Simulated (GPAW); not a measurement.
In2O3 (R-3c), treated twice.

```cif
data_structure
_symmetry_space_group_name_H-M 'P 1'
_symmetry_Int_Tables_number 1
_cell_length_a 5.7818
_cell_length_b 5.7818
_cell_length_c 5.7818
_cell_angle_alpha 56.655
_cell_angle_beta 56.655
_cell_angle_gamma 56.655
_cell_volume 126.11
loop_
_atom_site_label
_atom_site_type_symbol
_atom_site_fract_x
_atom_site_fract_y
_atom_site_fract_z
_atom_site_occupancy
In1 In 0.35731 0.35731 0.35731 1
In2 In 0.14269 0.14269 0.14269 1
In3 In 0.64269 0.64269 0.64269 1
In4 In 0.85731 0.85731 0.85731 1
O5 O 0.54800 0.95200 0.25000 1
O6 O 0.25000 0.54800 0.95200 1
O7 O 0.95200 0.25000 0.54800 1
O8 O 0.45200 0.04800 0.75000 1
O9 O 0.75000 0.45200 0.04800 1
O10 O 0.04800 0.75000 0.45200 1
```

The cell and positions come from the Crystallography Open Database and are kept as given unless a step says otherwise. This is not the form that In2O3 usually takes at ambient conditions.

The first (GPAW, G0W0 on LDA, PAW, 2×2×2 mesh, 150 bands, screening to 65 eV, Godby-Needs plasmon pole) moved the gap on the mesh from 1.22 eV to 2.33 eV.

**Question.** What gap does the second give (GPAW, G0W0 on LDA, PAW, 2×2×2 mesh, 150 bands, screening to 65 eV, multipole)?

2.33 eV, that is +0.001 eV from the first. These two treatments agree here; that need not hold for other pole counts or grids.

These stock PAW sets were not made for GW.

In the G0W0 run levels were corrected at 1 k point alone, so a gap called «on the mesh» is the least over those, and an edge elsewhere would be missed.

Wall times in the study that this comes from, which may hold more runs than are used here (GPAW, LDA, In2O3, 10 atoms, k-mesh 2×2×2, cutoff 600 eV), all on 4 MPI ranks of Arm Neoverse V2, shared host:

| run | bands | screening cutoff | frequencies | wall time |
| --- | --- | --- | --- | --- |
| states at fixed density | 160 | – | – | 34 s |
| G0W0 | 150 | 65 eV | plasmon pole | 29 s |
| G0W0 | 150 | 65 eV | – | 33 s |

Each time is that of one step. Some steps read the files of earlier runs, which need not all be listed here.

[Paths, hosts, dates, memory and timing lines, banners, echoed tables and standing remarks are left out of the program output.]

[Logs are printed without paths, hosts, clocks, repeated set-up lines and the standing remarks that a program may print on its own settings, such as how far it seeks lower states.]

[Runs of the session that timed out or met a known fault of the program may be left out.]

[Hosts, paths, dates, database ids (printed as entryN), source tags and the programs' standing remarks are cut or masked in the printed files.]
